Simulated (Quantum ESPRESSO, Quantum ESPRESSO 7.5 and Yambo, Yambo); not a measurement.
**Quasiparticle gap of NaC (Immm) in Yambo**

How does a plane-wave GW calculation on NaC (Immm) run from the first input to the gap?

Method: PBE and many-body steps on it, plane waves, in Quantum ESPRESSO 7.5 and Yambo 5.3.0.

Report form: the programs' logs are mostly left out.

**1. The structure**

Symmetry: Immm, No. 71, orthorhombic system. Conventional cell: a = 4.189 Å, b = 5.386 Å, c = 6.401 Å, α = 90.00°, β = 90.00°, γ = 90.00°. Nearest to Na lie 6 C at 2.59 to 2.73 Å. C has 1 C at 1.26 Å and 6 Na at 2.59 to 2.73 Å nearest. Farther neighbours are not listed.

Geometry: measured (diffraction); atoms relaxed with PBE. The runs that relaxed it are not among those shown.

**2. Ground state**

This step: Quantum ESPRESSO 7.5; DFT, PBE, plane waves, norm-conserving pseudopotentials.

The ground-state density comes first.

Contents of pw.in:

```
&control
  calculation = 'scf'
  prefix = 'x'
  outdir = 'o'
  pseudo_dir = 'pseudo'
/
&system
  ibrav = 0
  nat = 4
  ntyp = 2
  ecutwfc = 76.0
  nbnd = 19
  force_symmorphic = .true.
/
&electrons
  conv_thr = 1e-10
  electron_maxstep = 80
  mixing_beta = 0.5
/
ATOMIC_SPECIES
  Na 22.99 Na.upf
  C 12.011 C.upf
CELL_PARAMETERS angstrom
  -2.0946500000 2.6931000000 3.2003500000
  2.0946500000 -2.6931000000 3.2003500000
  2.0946500000 2.6931000000 -3.2003500000
ATOMIC_POSITIONS crystal
  Na 0.7545878557 0.7545878557 0.0000000000
  Na 0.2454121443 0.2454121443 0.0000000000
  C 0.6170913935 0.0000000000 0.6170913935
  C 0.3829086065 0.0000000000 0.3829086065
K_POINTS automatic
  6 6 6 0 0 0
```

The run is started by

```bash
$ OMP_NUM_THREADS=1 mpirun -n 4 pw.x -nk 4 -in pw.in > pw.out
```

It took 22 s on 4 MPI ranks of Arm Neoverse V1, shared host; peak memory 0.36 GiB.

This step gave:

| Quantity | Value |
| --- | --- |
| total energy | -2814.8282 eV |
| gap | 3.492 eV |
| k of the valence top | 0.1667, 0.1667, 0.3333 |
| k of the conduction bottom | 0, 0, -0.5 |
| least direct gap | 3.517 eV |

The gap is indirect, with the least direct gap 0.02 eV higher.

**3. Bands along the symmetry lines**

The cheap functional maps the bands first; the places of the edges decide which points the dearer methods must see.

Contents of pw.in:

```
&control
  calculation = 'bands'
  prefix = 'x'
  outdir = 'o'
  pseudo_dir = 'pseudo'
/
&system
  ibrav = 0
  nat = 4
  ntyp = 2
  ecutwfc = 76.0
  nbnd = 19
  force_symmorphic = .true.
/
&electrons
  conv_thr = 1e-9
  electron_maxstep = 80
  diago_full_acc = .true.
  diago_thr_init = 5e-6
/
ATOMIC_SPECIES
  Na 22.99 Na.upf
  C 12.011 C.upf
CELL_PARAMETERS angstrom
  -2.0946500000 2.6931000000 3.2003500000
  2.0946500000 -2.6931000000 3.2003500000
  2.0946500000 2.6931000000 -3.2003500000
ATOMIC_POSITIONS crystal
  Na 0.7545878557 0.7545878557 0.0000000000
  Na 0.2454121443 0.2454121443 0.0000000000
  C 0.6170913935 0.0000000000 0.6170913935
  C 0.3829086065 0.0000000000 0.3829086065
K_POINTS crystal
  92
  0.00000000 0.00000000 0.00000000 1
  0.06250000 0.06250000 -0.06250000 1
  0.12500000 0.12500000 -0.12500000 1
  0.18750000 0.18750000 -0.18750000 1
  0.25000000 0.25000000 -0.25000000 1
  0.31250000 0.31250000 -0.31250000 1
  0.37500000 0.37500000 -0.37500000 1
  0.43750000 0.43750000 -0.43750000 1
  0.50000000 0.50000000 -0.50000000 1
  0.48213684 0.51786316 -0.48213684 1
  0.46427367 0.53572632 -0.46427367 1
  0.44641051 0.55358949 -0.44641051 1
  0.42854735 0.57145265 -0.42854735 1
  0.41068419 0.58931581 -0.41068419 1
  0.39282102 0.60717898 -0.39282102 1
  0.37495786 0.62504214 -0.37495786 1
  0.35709470 0.64290530 -0.35709470 1
  -0.35709470 0.35709470 0.35709470 1
  -0.31245786 0.31245786 0.31245786 1
  -0.26782102 0.26782102 0.26782102 1
  -0.22318419 0.22318419 0.22318419 1
  -0.17854735 0.17854735 0.17854735 1
  -0.13391051 0.13391051 0.13391051 1
  -0.08927367 0.08927367 0.08927367 1
  -0.04463684 0.04463684 0.04463684 1
  0.00000000 0.00000000 0.00000000 1
  0.05337891 -0.05337891 0.05337891 1
  0.10675782 -0.10675782 0.10675782 1
  0.16013673 -0.16013673 0.16013673 1
  0.21351564 -0.21351564 0.21351564 1
  0.26689455 -0.26689455 0.26689455 1
  0.32027346 -0.32027346 0.32027346 1
  0.37365237 -0.37365237 0.37365237 1
  0.42703128 -0.42703128 0.42703128 1
  0.57296872 0.42703128 -0.42703128 1
  0.56384763 0.43615237 -0.43615237 1
  0.55472654 0.44527346 -0.44527346 1
  0.54560545 0.45439455 -0.45439455 1
  0.53648436 0.46351564 -0.46351564 1
  0.52736327 0.47263673 -0.47263673 1
  0.51824218 0.48175782 -0.48175782 1
  0.50912109 0.49087891 -0.49087891 1
  0.50000000 0.50000000 -0.50000000 1
  0.00000000 0.00000000 0.00000000 1
  0.00000000 0.06250000 0.00000000 1
  0.00000000 0.12500000 0.00000000 1
  0.00000000 0.18750000 0.00000000 1
  0.00000000 0.25000000 0.00000000 1
  0.00000000 0.31250000 0.00000000 1
  0.00000000 0.37500000 0.00000000 1
  0.00000000 0.43750000 0.00000000 1
  0.00000000 0.50000000 0.00000000 1
  0.03125000 0.46875000 0.03125000 1
  0.06250000 0.43750000 0.06250000 1
  0.09375000 0.40625000 0.09375000 1
  0.12500000 0.37500000 0.12500000 1
  0.15625000 0.34375000 0.15625000 1
  0.18750000 0.31250000 0.18750000 1
  0.21875000 0.28125000 0.21875000 1
  0.25000000 0.25000000 0.25000000 1
  0.28125000 0.21875000 0.21875000 1
  0.31250000 0.18750000 0.18750000 1
  0.34375000 0.15625000 0.15625000 1
  0.37500000 0.12500000 0.12500000 1
  0.40625000 0.09375000 0.09375000 1
  0.43750000 0.06250000 0.06250000 1
  0.46875000 0.03125000 0.03125000 1
  0.50000000 0.00000000 0.00000000 1
  0.43750000 0.00000000 0.00000000 1
  0.37500000 0.00000000 0.00000000 1
  0.31250000 0.00000000 0.00000000 1
  0.25000000 0.00000000 0.00000000 1
  0.18750000 0.00000000 0.00000000 1
  0.12500000 0.00000000 0.00000000 1
  0.06250000 0.00000000 0.00000000 1
  0.00000000 0.00000000 0.00000000 1
  0.00000000 0.00000000 0.06250000 1
  0.00000000 0.00000000 0.12500000 1
  0.00000000 0.00000000 0.18750000 1
  0.00000000 0.00000000 0.25000000 1
  0.00000000 0.00000000 0.31250000 1
  0.00000000 0.00000000 0.37500000 1
  0.00000000 0.00000000 0.43750000 1
  0.00000000 0.00000000 0.50000000 1
  0.03125000 0.03125000 0.46875000 1
  0.06250000 0.06250000 0.43750000 1
  0.09375000 0.09375000 0.40625000 1
  0.12500000 0.12500000 0.37500000 1
  0.15625000 0.15625000 0.34375000 1
  0.18750000 0.18750000 0.31250000 1
  0.21875000 0.21875000 0.28125000 1
  0.25000000 0.25000000 0.25000000 1
```

The job ended after 12 s (4 MPI ranks; peak memory 0.26 GiB).

Numbers from this step:

| Property | Result |
| --- | --- |
| gap | 3.485 eV |
| k of the valence top | 0.25, 0.25, 0.25 |
| k of the conduction bottom | 0, 0, 0.5 |
| least direct gap | 3.517 eV |

The gap is 3.485 eV, −0.007 eV from the run before at this level.

The electronic bands at the labelled points (eV, zero at the top of the highest filled band):

| point | band 10 | band 11 | band 12 | band 13 | band 14 | band 15 | band 16 | band 17 |
| --- | --- | --- | --- | --- | --- | --- | --- | --- |
| Γ | -2.65 | -1.56 | -0.79 | -0.70 | 4.41 | 5.68 | 5.84 | 9.17 |
| halfway | -2.91 | -1.87 | -0.82 | -0.43 | 5.33 | 6.14 | 6.24 | 7.35 |
| X | -3.14 | -1.86 | -0.93 | -0.47 | 5.85 | 6.72 | 6.73 | 7.02 |
| halfway | -3.09 | -1.79 | -1.11 | -0.45 | 5.82 | 6.25 | 6.60 | 7.40 |
| F2 | -2.97 | -1.58 | -1.48 | -0.42 | 5.47 | 5.74 | 6.25 | 7.77 |
| jump to Σ0 | -2.97 | -1.58 | -1.48 | -0.42 | 5.47 | 5.74 | 6.25 | 7.77 |
| halfway | -2.66 | -1.87 | -0.97 | -0.56 | 4.85 | 5.00 | 5.78 | 8.45 |
| Γ | -2.65 | -1.56 | -0.79 | -0.70 | 4.41 | 5.68 | 5.84 | 9.17 |
| halfway | -3.33 | -1.20 | -0.76 | -0.36 | 4.74 | 5.45 | 5.80 | 7.52 |
| Y0 | -3.21 | -1.81 | -0.91 | -0.37 | 5.79 | 6.28 | 6.57 | 6.89 |
| jump to U0 | -3.21 | -1.81 | -0.91 | -0.37 | 5.79 | 6.28 | 6.57 | 6.89 |
| halfway | -3.16 | -1.85 | -0.93 | -0.44 | 5.83 | 6.58 | 6.68 | 6.98 |
| X | -3.14 | -1.86 | -0.93 | -0.47 | 5.85 | 6.72 | 6.73 | 7.02 |
| jump to Γ | -2.65 | -1.56 | -0.79 | -0.70 | 4.41 | 5.68 | 5.84 | 9.17 |
| halfway | -2.70 | -1.82 | -0.85 | -0.62 | 4.60 | 5.60 | 5.97 | 8.73 |
| R | -2.74 | -1.97 | -0.92 | -0.66 | 4.23 | 6.32 | 6.39 | 7.48 |
| halfway | -2.95 | -1.85 | -1.02 | -0.31 | 3.98 | 5.41 | 7.63 | 7.84 |
| W | -3.13 | -1.67 | -1.18 | 0.00 | 3.79 | 5.05 | 7.72 | 8.31 |
| halfway | -3.30 | -1.30 | -1.15 | -0.10 | 4.46 | 4.79 | 7.20 | 8.58 |
| S | -3.45 | -1.14 | -0.78 | -0.32 | 4.53 | 5.81 | 6.13 | 7.74 |
| halfway | -3.13 | -1.21 | -0.74 | -0.63 | 4.56 | 5.83 | 5.86 | 8.10 |
| Γ | -2.65 | -1.56 | -0.79 | -0.70 | 4.41 | 5.68 | 5.84 | 9.17 |
| halfway | -3.02 | -1.39 | -0.96 | -0.45 | 4.52 | 4.66 | 6.43 | 9.33 |
| T | -3.20 | -1.54 | -1.10 | -0.03 | 3.48 | 4.79 | 8.07 | 8.78 |
| halfway | -3.16 | -1.60 | -1.14 | -0.02 | 3.63 | 4.92 | 7.90 | 8.57 |
| W | -3.13 | -1.67 | -1.18 | 0.00 | 3.79 | 5.05 | 7.72 | 8.31 |

**4. Empty states on the mesh, 4×4×4 mesh, 119 bands**

The sums over transitions need many empty states on a uniform mesh; this step solves for them.

Contents of pw.in:

```
&control
  calculation = 'nscf'
  prefix = 'x'
  outdir = 'o'
  pseudo_dir = 'pseudo'
/
&system
  ibrav = 0
  nat = 4
  ntyp = 2
  ecutwfc = 76.0
  nbnd = 119
  force_symmorphic = .true.
/
&electrons
  conv_thr = 1e-9
  electron_maxstep = 80
  diago_full_acc = .true.
  diago_thr_init = 5e-6
/
ATOMIC_SPECIES
  Na 22.99 Na.upf
  C 12.011 C.upf
CELL_PARAMETERS angstrom
  -2.0946500000 2.6931000000 3.2003500000
  2.0946500000 -2.6931000000 3.2003500000
  2.0946500000 2.6931000000 -3.2003500000
ATOMIC_POSITIONS crystal
  Na 0.7545878557 0.7545878557 0.0000000000
  Na 0.2454121443 0.2454121443 0.0000000000
  C 0.6170913935 0.0000000000 0.6170913935
  C 0.3829086065 0.0000000000 0.3829086065
K_POINTS automatic
  4 4 4 0 0 0
```

Elapsed: 27 s, on 4 MPI ranks; peak memory 0.43 GiB.

Numbers from this step:

* gap: 3.485 eV
* k of the valence top: 0.25, 0.25, 0.25
* k of the conduction bottom: 0, 0, -0.5
* least direct gap: 3.517 eV
* k points computed: 18
* lowest point of the top converged band, above the valence top: 70.1935 eV

On this mesh the gap is 3.485 eV.

**5. Conversion and set-up**

This step: Yambo 5.3.0; conversion and set-up on PBE, plane waves, norm-conserving pseudopotentials.

The states are converted to the many-body program's format and the q mesh is built.

The run is started by

```bash
$ (cd o/x.save; p2y > p2y.log; mv SAVE ../..); yambo > setup.log
```

**6. Screening and self-energy, 4×4×4 mesh, 119 bands, screening to 122.5 eV**

Now the one-shot GW correction: screening in the RPA, then the self-energy of the levels asked for.

This step: G0W0 on PBE, plane waves, norm-conserving pseudopotentials.

Contents of gw1.in:

```
HF_and_locXC
gw0
dyson
ppa
em1d
rim_cut
RandQpts= 1000000
RandGvec= 1 RL
EXXRLvcs= 76 Ry
VXCRLvcs= 304 Ry
Chimod= "HARTREE"
% BndsRnXp
 1 | 119 |
%
NGsBlkXp= 9 Ry
% LongDrXp
 1 | 1 | 1 |
%
% GbndRnge
 1 | 119 |
%
DysSolver= "n"
ExtendOut
PPAPntXp= 27.21138 eV
% QPkrange
 1 | 18 | 11 | 16 |
%
```

The run is started by

```bash
$ OMP_NUM_THREADS=1 mpirun -n 4 yambo -F gw1.in -J gw1 -C gw1 > gw1.log
```

Numbers from this step:

```
G0W0 gap on the mesh                         : 5.597 eV
starting gap on the mesh                     : 3.485 eV
k of the valence top                         : 0.25, 0.25, 0.25
k of the conduction bottom                   : 0, 0, -0.5
least direct G0W0 gap on the computed points : 5.633 eV
Z at the valence top                         : 0.7826
Z at the conduction bottom                   : 0.8408
```

The gap on the mesh goes from 3.49 eV to 5.60 eV, a correction of +2.11 eV.

Limits: finite bands, cutoff and mesh. v1 is the top filled band, c1 the lowest empty one. Levels before and after the correction, in eV, zero at the valence-band top of each column:

|  | conduction bottom | valence top |
| --- | --- | --- |
| Kohn-Sham | 3.49 | 0.00 |
| G0W0 | 5.60 | 0.00 |

|  | level | energy (eV) |
| --- | --- | --- |
| Kohn-Sham | (0 0 -0.5) v3 | -1.540 |
| Kohn-Sham | (0 0 -0.5) v2 | -1.104 |
| Kohn-Sham | (0 0 -0.5) v1 | -0.032 |
| Kohn-Sham | (0 0 -0.5) c1 | 3.485 |
| Kohn-Sham | (0 0 -0.5) c2 | 4.793 |
| Kohn-Sham | (0 0 -0.5) c3 | 8.075 |
| Kohn-Sham | (0.25 0.25 0.25) v3 | -1.671 |
| Kohn-Sham | (0.25 0.25 0.25) v2 | -1.178 |
| Kohn-Sham | (0.25 0.25 0.25) v1 | 0.000 |
| Kohn-Sham | (0.25 0.25 0.25) c1 | 3.790 |
| Kohn-Sham | (0.25 0.25 0.25) c2 | 5.054 |
| Kohn-Sham | (0.25 0.25 0.25) c3 | 7.722 |
| G0W0 | (0 0 -0.5) v3 | -1.835 |
| G0W0 | (0 0 -0.5) v2 | -1.317 |
| G0W0 | (0 0 -0.5) v1 | -0.035 |
| G0W0 | (0 0 -0.5) c1 | 5.597 |
| G0W0 | (0 0 -0.5) c2 | 7.409 |
| G0W0 | (0 0 -0.5) c3 | 10.395 |
| G0W0 | (0.25 0.25 0.25) v3 | -2.003 |
| G0W0 | (0.25 0.25 0.25) v2 | -1.409 |
| G0W0 | (0.25 0.25 0.25) v1 | 0.000 |
| G0W0 | (0.25 0.25 0.25) c1 | 6.017 |
| G0W0 | (0.25 0.25 0.25) c2 | 7.758 |
| G0W0 | (0.25 0.25 0.25) c3 | 9.964 |

**7. Where the time went**

Times are wall times on the hardware named with each run, good to a factor of about two.

| step | time | memory (GiB) |
| --- | --- | --- |
| ground state | 22 s | 0.36 |
| bands along the symmetry lines | 12 s | 0.26 |
| empty states on the mesh | 27 s | 0.43 |

**8. What came out**

- PBE gap: 3.49 eV, indirect (only 32 meV under the direct gap)
- G0W0 gap on the mesh: 5.60 eV
- GW settings: 4×4×4 mesh, 119 bands, screening to 122.5 eV, Godby-Needs plasmon pole
- known limits: not at the basis limit

**Reading.** G0W0 moves the gap on the mesh from 3.49 eV to 5.60 eV (+2.11 eV), with Z of 0.78 and 0.84 at the edges. The dearest step here is «screening and self-energy». Bands and cutoff are finite, so the gap is not at the basis limit. The miss can reach some tenths of an eV and take either sign; the mesh is an error of its own.

[Paths, hosts, dates, memory and timing lines, banners, echoed tables and standing remarks are left out of the program output.]

[Logs are printed without paths, hosts, clocks, repeated set-up lines and the standing remarks that a program may print on its own settings, such as how far it seeks lower states.]

[Runs of the session that timed out or met a known fault of the program may be left out.]

[Hosts, paths, dates, database ids (printed as entryN), source tags and the programs' standing remarks are cut or masked in the printed files.]
